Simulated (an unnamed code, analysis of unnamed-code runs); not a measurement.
# Can an added electron hop between Fe atoms in FeSO4 (Pnma)?, part 2 of 2

Aim: the energy barrier that a trapped electron meets when it moves from one Fe atom to another one nearby in FeSO4 (Pnma). The model is a cell of 48 host atoms.

unnamed code; plane-wave PAW DFT, PBEsol+U; relaxation of all atoms of a supercell at fixed charge in a uniform background; PAW set soft_1.

So far. Step 2 (The cell without the carrier): The largest displacement from an ideal site is 0.011 Å. Step 3 (The electron on the first site): The largest changes of the moments are 0.81 μB on Fe8, -0.02 μB on Fe1 and -0.02 μB on Fe2. The largest part sits on the chosen site.

### 4. The electron on the second site

The same start is made on the second site, to get the end of the hop.

File B.relax/input.yaml:

```yaml
crystal:
  lattice:
    - [-2.4e-07, 6.77270779, 4.82616503]
    - [8.75003942, -3.1e-07, 4.82616503]
    - [8.75003918, 6.77270748, 0.0]
  atoms:
    - { symbol: Fe, position: [0.250666, 0.250897, 0.249453], spin: 4.0 }
    - { symbol: Fe, position: [0.750699, 0.750847, 0.749423], spin: 4.0 }
[... 4 atom lines left out ...]
    - { symbol: Fe, position: [0.000557, 0.00077, -0.000326], spin: -3.0 }
[... 1 atom line left out ...]
    - { symbol: S, position: [0.225169, 0.298471, 0.525016] }
[... 3 atom lines left out ...]
    - { symbol: S, position: [0.276206, 0.203154, 0.974004] }
[... 7 atom lines left out ...]
    - { symbol: O, position: [0.450136, 0.322215, 0.800114] }
[... 13 atom lines left out ...]
    - { symbol: O, position: [0.150995, 0.210944, 0.921286] }
[... 7 atom lines left out ...]
    - { symbol: O, position: [0.35877, 0.302332, 0.573538] }
[... 4 atom lines left out ...]
    - { symbol: O, position: [0.824822, 0.517074, 0.607537] }
total_charge: -1
basis:
  ecutwfc: 420
  xc_grid: 2
hamiltonian:
  xc: pbesol
  hubbard:
    sites: [{ species: Fe, l: d, u_eff: 5.0 }]
    projectors: ortho-atomic
  pseudopotentials: { kind: paw, paw: { folder: soft_1 }, xc_functional: pbe }
kpoints:
  mp_grid: { grid: [1, 1, 1] }
magnetization:
  spin_polarized: true
  initial_magnetization: 1
  spin_locking: { lock_magnetization: hard }
scf:
  occupations: { method: fermi_dirac, width: 0.01 }
  max_iter: 120
  lower_state_search: "off"
output:
  forces: true
relax:
  f_tol: 0.015
  max_steps: 70
  escape_saddle: false
checkpoint:
  write: "../B.relax.run"
  compress: false
  write_wavefunctions: true
  write_every: 100000
```

Launch:

```console
dft run input.yaml --threads 32 --pin off --max-ram 84787MiB --backend cuda --events-out ev --progress --plain --runs-dir out --max-vram 78GiB
```

Numbers of over 12 decimals in the logs are rounded to 6 here.

What it wrote:

```text
[...]
Crystal: 48 atoms, lattice volume = 572.011 Å³
Basis set: ecut = 420 eV, 11187 PW (Γ), exchange–correlation on 120×144×150 points (8 copies of the dense FFT grid, shifted against one another)
Bands: 233, of which v1, the nominal top of the filled ones, is band 185 counted from 1 (184 counted from 0)
Symmetry: 1 space group operations
[...]
k-points: 1
[...]
Starting moments: Σ|m| = 31 μB on 8 of 48 sites
[...]
SCF iter   1: F=—  HF=-60638.021384 eV  |Δ(HF+E_count)|=         —  Δρ=2.27e-1 (↑2.27e-1 ↓2.22e-1)  dr2=9.92e2  dr2_m=8.29e1  M=1.000 μB ∫|m|=10.628 μB  Hψ=2052
[...]
SCF iter   2: F=—  HF=-60592.651882 eV  |Δ(HF+E_count)|=    4.54e1  Δρ=1.10e-1 (↑1.10e-1 ↓9.39e-2)  dr2=1.70e2  dr2_m=1.28e1  M=1.000 μB ∫|m|=31.296 μB  Hψ=1613
[...]
Per-site moments (μB) at R_I (Å): [(3.389368, 0.827060), (3.389397, 0.827073), (3.405868, 0.833856), [... 7 left out ...]
Free energy (F): -60579.892677 eV
[...]
Internal energy: -60579.892677 eV  (E = F + TS)
E sigma→0 (E₀):  -60579.892677 eV
Fermi energy:    9.150643 (↑ 9.150728, ↓ 8.539637) eV
[...]
--- Forces (eV/Å), atoms counted from 1 ---
  atom   1  Fe    -0.01183328    -0.00427943     0.00367939
  atom   2  Fe     0.01176885     0.00447443    -0.00363177
  [... 4 atoms left out ...]
  [... 42 more lines of this table ...]
  max |Σ_I F_I| component: 1.12e-5 eV/Å
--- Band table (eV) ---
[...]
Occupation matrices written to <dir>
--- Relaxed structure (8 steps of the walk, 8 accepted, 0 SCFs on fresh bases) ---
  F+E_penalty+E_count = -60579.89267651 eV   max|allowed force component| = 1.183e-2 eV/Å
  atoms:
    - { symbol: Fe, position: [0.250603, 0.256452, 0.247555] }
    - { symbol: Fe, position: [0.750765, 0.745190, 0.751394] }
    [... 4 atoms left out ...]
  [... 42 more lines of this table ...]
[key lines of the parts left out:]
SCF converged after 7 iterations
Magnetization: 1.0000 μB (185.0000 up, 184.0000 down)
```

It took 6.7 s on 1 × NVIDIA GB200 with 32 threads of Arm Neoverse V2, shared host; peak memory 1.3 GiB.

Distances from Fe7 without and with the electron:

```tsv
atom	without (Å)	with (Å)
O44	2.02	2.12
O35	2.02	2.12
O32	2.15	2.20
O27	2.16	2.20
O22	2.29	2.40
O17	2.29	2.40
```

The largest changes of the moments are 0.81 μB on Fe7, -0.02 μB on Fe1 and -0.02 μB on Fe2. The largest part sits on the chosen site.

### 5. Points on the line between the two structures

All atoms move on the straight line between the two relaxed structures, 2.77 amu^1/2 Å long in mass-weighted terms. Each point starts from the state of the point before, once from either end, so that both localised states can be followed; the midpoint is also started with the carrier shared.

File A.x0500/input.yaml:

```yaml
crystal:
  lattice:
    - [-2.4e-07, 6.77270779, 4.82616503]
    - [8.75003942, -3.1e-07, 4.82616503]
    - [8.75003918, 6.77270748, 0.0]
  atoms:
    - { symbol: Fe, position: [0.250669, 0.250832, 0.249486], spin: 4.0 }
    - { symbol: Fe, position: [0.750701, 0.750804, 0.749467], spin: 4.0 }
[... 4 atom lines left out ...]
    - { symbol: Fe, position: [0.000681, 0.000805, -0.000505], spin: -4.0 }
    - { symbol: Fe, position: [0.500679, 0.500804, 0.499493], spin: -3.0 }
    - { symbol: S, position: [0.223942, 0.297441, 0.5243] }
[... 3 atom lines left out ...]
    - { symbol: S, position: [0.277513, 0.204143, 0.974583] }
[... 21 atom lines left out ...]
    - { symbol: O, position: [0.146801, 0.204579, 0.921864] }
[... 7 atom lines left out ...]
    - { symbol: O, position: [0.354851, 0.297104, 0.576771] }
[... 4 atom lines left out ...]
    - { symbol: O, position: [0.822661, 0.516494, 0.610552] }
total_charge: -1
basis:
  ecutwfc: 420
  xc_grid: 2
hamiltonian:
  xc: pbesol
  hubbard:
    sites: [{ species: Fe, l: d, u_eff: 5.0 }]
    projectors: ortho-atomic
  pseudopotentials: { kind: paw, paw: { folder: soft_1 }, xc_functional: pbe }
kpoints:
  mp_grid: { grid: [1, 1, 1] }
magnetization:
  spin_polarized: true
  initial_magnetization: 1
  spin_locking: { lock_magnetization: hard }
scf:
  occupations: { method: fermi_dirac, width: 0.01 }
  max_iter: 120
  lower_state_search: "off"
output:
  forces: true
  eigenvalues: true
  eigenstates: { localisation: true }
  write_density: true
  write_potential: true
  volumetric_format: npy
checkpoint:
  read: "../A.x0375.run"
  write: "../A.x0500.run"
  compress: false
  write_wavefunctions: true
  write_every: 100000
```

What it wrote:

```text
[...]
Warning: checkpoint.read: the run can stay near the saved state's solution: 47 site(s) moved relative to the saved geometry (max |Δs| = 2.308e-3 fractional); [...]
[...]
device memory: the entry about to start is reckoned to put 5.1 GiB on a device that reports 180.7 GiB free (of which the cap on the GPU budget leaves the run 78.0 GiB)
GPU FFT provider: cuFFT
GPU libraries: cuBLAS 13.8.1, cuFFT 12.4.0, cuSOLVER 12.3.2
GPU matrix products: emulated (plane waves: as basis.precision tells), large ones in fixed point in workspaces of 1.00 GiB
Crystal: 48 atoms, lattice volume = 572.011 Å³
Basis set: ecut = 420 eV, 11187 PW (Γ), exchange–correlation on 120×144×150 points (8 copies of the dense FFT grid, shifted against one another)
Bands: 233, of which v1, the nominal top of the filled ones, is band 185 counted from 1 (184 counted from 0)
Symmetry: 1 space group operations
[...]
k-points: 1
[...]
GPU buffer pool allocated for 324000 grid points (all kernels)
GPU transforms: local potential and band sums: pruned to the plane-wave sphere, on 54×72×75
[...]
SCF iter  21: F=-60579.725204 eV  HF=-60579.725204 eV  |Δ(HF+E_count)|=   1.88e-7  Δρ=3.32e-6 (↑3.32e-6 ↓1.13e-6)  dr2=7.39e-8  dr2_m=9.97e-9  M=1.000 μB ∫|m|=30.430 μB  Hψ=3515
SCF 1 converged in 21 iterations: F = -60579.725204 eV  dr2 = 7.39e-8
[...]
SCF converged after 21 iterations
[...]
Magnetization: 1.0000 μB (185.0000 up, 184.0000 down)
Absolute magnetization: 30.4404 μB (∫|ρ↑−ρ↓|, with the PAW one-centre terms)
[...]
Per-site moments (μB) at R_I (Å): [(3.396877, 0.831431), (3.396895, 0.831440), (3.405804, 0.834090), [... 7 left out ...]
Free energy (F): -60579.725204 eV
[...]
Internal energy: -60579.725203 eV  (E = F + TS)
E sigma→0 (E₀):  -60579.725204 eV
Entropy (-TS):   -0.000001 eV (-0.000 meV/atom)
Fermi energy:    9.136271 (↑ 9.136271, ↓ 8.679646) eV
[...]
--- Forces (eV/Å), atoms counted from 1 ---
  atom   1  Fe     0.04006424     0.05095497    -0.16273277
  atom   2  Fe    -0.04010599    -0.05084454     0.16272497
  [... 4 atoms left out ...]
  [... 42 more lines of this table ...]
  max |Σ_I F_I| component: 4.36e-6 eV/Å
--- Band table (eV) ---
[...]
Occupation matrices written to <dir>
```

Run time: 2.1 s. Hardware: 1 × NVIDIA GB200 with 32 threads; peak memory 1.1 GiB.

In the SCF lines HF is the Harris–Foulkes energy and dr2 the Hartree energy of the density residual, in eV; the loop may stop once dr2 is under the threshold and the program's other checks hold. Hψ counts applications of the Hamiltonian.

States next to the filling edge at the first k-point, on the run's own zero (eigenstates.tsv). The participation number counts the atoms that a state is spread over, of 48; bands count from 0.

```tsv
spin	band	energy (eV)	occupation	participation	largest share on	share
down	178	5.110	1.00	3.8	Fe4	0.36
down	179	6.367	1.00	1.5	Fe8	0.81
down	180	7.129	1.00	1.3	Fe8	0.89
down	181	7.284	1.00	1.5	Fe8	0.83
down	182	7.322	1.00	1.4	Fe8	0.83
down	183	7.773	1.00	1.8	Fe8	0.74
down	184	9.587	0.00	8.6	Fe1	0.22
down	185	9.688	0.00	2.7	Fe1	0.43
down	186	9.815	0.00	3.2	Fe3	0.40
down	187	9.866	0.00	2.9	Fe2	0.42
down	188	9.873	0.00	5.2	Fe1	0.26
up	179	4.909	1.00	4.4	Fe6	0.43
up	180	4.934	1.00	15.4	O38	0.11
up	181	5.084	1.00	9.7	Fe6	0.25
up	182	5.106	1.00	14.4	O18	0.09
up	183	8.827	1.00	1.3	Fe8	0.87
up	184	9.007	1.00	1.4	Fe8	0.85
up	185	9.265	0.00	1.5	Fe7	0.82
up	186	9.481	0.00	1.4	Fe7	0.86
up	187	9.629	0.00	2.2	Fe6	0.65
up	188	9.652	0.00	1.7	Fe5	0.76
up	189	9.785	0.00	2.5	Fe7	0.57
```

Under PBEsol+U (5 eV) at the zone centre alone, the highest filled state is spin up, spread over 1 of 48 atoms, and the lowest empty one, 0.26 eV above it, is spin up, spread over 1 of 48 atoms.

Free energies from the first end:

```tsv
started from	fraction	energy (eV)	moment change on Fe8 (μB)	on Fe7 (μB)
first site	0	0.000	0.81	0.00
first site	0.125	0.011	0.81	-0.01
first site	0.25	0.042	0.81	-0.02
first site	0.375	0.095	0.82	-0.02
first site	0.5	0.168	0.81	-0.03
first site	0.625	0.096	-0.02	0.82
second site	0.875	0.011	-0.01	0.81
second site	0.75	0.043	-0.02	0.81
second site	0.625	0.096	-0.02	0.82
second site	0.5	0.169	-0.03	0.81
second site	0.375	0.095	0.82	-0.02
shared	0.5	0.191	0.34	0.38
second site	1	0.000	0.00	0.81
```

### 6. Results

* barrier forward: 0.17 eV
* barrier backward: 0.17 eV
* distance of the two sites without the carrier: 4.83 Å
* carrier at the midpoint: on one site

In words: On this line the electron must cross 0.17 eV to hop 4.83 Å; both ends have the same energy within 0.005 eV. At the midpoint the lowest state found keeps the carrier on one site. With an assumed attempt frequency of 1e13 per second the rate at 300 K would be 2e+10 per second for this barrier, if every crossing succeeded. A straight line need not be the lowest path, so the true barrier at this U can be lower, or higher if the ends can still break their symmetry. The second site lies about half a repeat away: the first meets it and its image at 4.83 and 4.83 Å, so the cell models a chain, and nothing is concluded on the coupling of a single pair. A shorter hop, 3.39 Å to Fe3 (opposite spin), was not computed. No run compares the localised electron with one spread in the band, so its binding is unknown and the barrier may exceed it. The magnetic order was assumed and need not be the ground state. The total moment is locked, so a carrier of the other spin direction was not tried. The program's search for lower electronic states was switched off in all runs, so that each state is followed; none is shown to be the lowest at its structure. No image-charge correction is applied; it nearly cancels along the line while the charge stays localised. Keep in mind: sampling at the zone centre alone can move energies of charged and open-shell states by tenths of an eV or more in cells of this size; the images are only 8.3 Å apart; gap and trapping depend on the U chosen (Fe d 5.0 eV).

[Logs are printed without paths, hosts, clocks, repeated set-up lines and the standing remarks that a program may print on its own settings, such as how far it seeks lower states.]

[Hosts, paths, dates, database ids (printed as entryN), source tags and the programs' standing remarks are cut or masked in the printed files.]
